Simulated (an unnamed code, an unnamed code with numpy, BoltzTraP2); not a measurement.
## BaO2: |S| of electrons against n = N_ionised, fitted and tested on a withheld row

System: BaO2, 1 Ba and 2 O in the cell, space group I4/mmm. Cell as run: a = 4.242, b = 4.242, c = 4.242 Å, angles 127.8, 127.8, 77.0°, 3 atoms. From the study “BaO2: polar coupling, polarons and model mobilities”.

Method: DFT LDA, scalar-relativistic, plane waves, PAW (unnamed code). Settings shared by all rows: cutoff 420 eV. The relaxation-time mobilities include in-scattering, computed again from the inputs after a first pass without it. The continuum model cannot tell whether a carrier traps itself on a few atoms, as holes do in many halides and oxides. Two models stand side by side: the polaron model dresses the carrier and counts polar modes alone, while the relaxation-time model keeps the bare mass and adds acoustic and impurity scattering, so their mobilities need not agree. Hellwarth's formula also reads low where kT is well under the phonon energy, by about 3kT/2ħω. These are closed-form models on parabolic, isotropic bands, good for trends.

Parabolic valleys; elastic rates added, polar scattering with in-scattering (Rode's ladder).

Results; the value marked ? is withheld:

```
n = N_ionised (cm⁻³)  |S| of electrons (μV/K)
            1.000e15                      984
            1.000e16                        ?
            1.000e17                      588
            1.000e18                      395
            1.000e19                      214
            1.000e20                       82
```

Choose a law, fit it, and give the withheld |S| of electrons (n = N_ionised = 1.000e16 cm⁻³).

**Law.** For a non-degenerate semiconductor the Seebeck coefficient moves by (k/e) ln 10 = 198 μV/K for each decade of carriers, a straight line in log10 n. Only rows with |S| over 200 μV/K (a picked bound, near the onset of degeneracy) and past any maximum of |S| are used. In symbols, S = c0 + c1 log10 n, with |S| of electrons in μV/K.

**Fit.** Least squares on 4 rows: the means are 17.25 for log10 n and 545.25 for the value; the sums about the means are Sxx = 8.75 and Sxy = -1690.25. So c1 = Sxy/Sxx = -193.17 and c0 = 545.25 − c1 × 17.25 = 3877.46.

```
n = N_ionised (cm⁻³)  log10 n  computed    fit  computed − fit
            1.000e15       15       984  979.9             4.1
            1.000e17       17       588  593.6            -5.6
            1.000e18       18       395  400.4            -5.4
            1.000e19       19       214  207.2             6.8
```

The slope is -193 μV/K a decade, 97 % of the non-degenerate 198.

**Prediction.** At n = N_ionised = 1.000e16 cm⁻³, log10 n = 16, so the law predicts 786.7 μV/K. The computed value is 785 μV/K, 1.7 below the prediction (0.2 % of it). The row lies between fitted rows, so this is an interpolation. The miss is smaller than the rms residual of the fit, 5.5.

Measured cost of this study's runs, whether or not they are used above (LDA, BaO2, 3 atoms), all on 2 threads of Arm Neoverse V2, shared host:

| program | run | k-mesh | cutoff | dense mesh | runs | wall time |
| --- | --- | --- | --- | --- | --- | --- |
| unnamed code | SCF | 6×6×6 | 420 eV | – | 1 | 1.2 s |
| unnamed code | cell relaxation | 10×10×10 | 420 eV | – | 2 | 16 to 19 s each |
| unnamed code | SCF, dense-mesh levels and bands, from a saved state | 10×10×10 | 420 eV | 16×16×16 | 1 | 6.9 s |
| unnamed code | SCF and states at listed k-points, from a saved state | 10×10×10 | 420 eV | – | 1 | 3.6 s |
| BoltzTraP2 | BoltzTraP2 interpolation and integration | – | – | 16×16×16 | 1 | 5.8 s |
| unnamed code | relaxation of atoms and states at listed k-points | 8×8×8 | 420 eV | – | 6 | 4.3 to 4.8 s each |
| unnamed code | SCF | 8×8×8 | 420 eV | – | 2 | 1.8 to 2.1 s each |
| unnamed code | DFPT phonons | 10×10×10 | 420 eV | – | 1 | 70 s |

[Launcher and loader lines and one remark on files are left out of these logs.]

[Logs are printed without paths, hosts, clocks, repeated set-up lines and the standing remarks that a program may print on its own settings, such as how far it seeks lower states.]

[Hosts, paths, dates, database ids (printed as entryN), source tags and the programs' standing remarks are cut or masked in the printed files.]
